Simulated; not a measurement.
Planning a run of the program on Cs2PbI2Cl2 (I4/mmm). The input:

```yaml
crystal:
  lattice:
    - [-2.8838975, 2.8838975, 9.7428095]
    - [2.8838975, -2.8838975, 9.7428095]
    - [2.8838975, 2.8838975, -9.7428095]
  atoms:
    - { symbol: Cs, position: [0.368645, 0.368645, 0.0] }
    - { symbol: Cs, position: [0.631355, 0.631355, 0.0] }
    - { symbol: Pb, position: [0.0, 0.0, 0.0] }
    - { symbol: I, position: [0.166328, 0.166328, 0.0] }
    - { symbol: I, position: [0.833672, 0.833672, 0.0] }
    - { symbol: Cl, position: [0.5, 0.0, 0.5] }
    - { symbol: Cl, position: [0.0, 0.5, 0.5] }
kpoints:
  mp_grid: { grid: [4, 4, 4] }
hamiltonian:
  xc: { exchange: pbe, correlation: pbe, exx: { coeff: 0.35 } }
  pseudopotentials: { kind: paw, paw: { folder: soft_1 } }
scf:
  occupations: { method: fixed }
gw:
  n_empty_bands: 1090
  ecut_chi: 130.0
  qp_bands: [v2, c2]
  qp_kpoints: band_edges
  screening: { model: contour_deformation }
```

```sh
dft run input.yaml --threads 2 --pin off --max-ram 92160MiB --backend cuda --events-out ev --progress --plain --runs-dir out --devices 1 --max-vram 13GiB
```

Question: How long will it take on 1 × NVIDIA H100 80GB HBM3 (shared by 6 runs) with 2 threads of AMD EPYC 7R13 (Zen 3), shared host, and how much memory?

It took 8.3 min; on shared hardware allow 4.1 min to 17 min. Peak host memory was 6.8 GiB. The sizes that set the cost: 6401 plane waves a state, 13 irreducible k points, 1130 bands summed, 1087 plane waves in the screening and 16 SCF cycles.

The screening grows as filled bands × empty bands × pairs of k points, times the square of the screening basis for the matrix.

[Paths, hosts, dates, memory and timing lines, banners, echoed tables and standing remarks are left out of the program output.]

[Logs are printed without paths, hosts, clocks, repeated set-up lines and the standing remarks that a program may print on its own settings, such as how far it seeks lower states.]

[Runs of the session that timed out or met a known fault of the program may be left out.]

[Cells called generated may have been cut or substituted from an entry of the Crystallography Open Database or the Materials Project.]

[Hosts, paths, dates, database ids (printed as entryN), source tags and the programs' standing remarks are cut or masked in the printed files.]
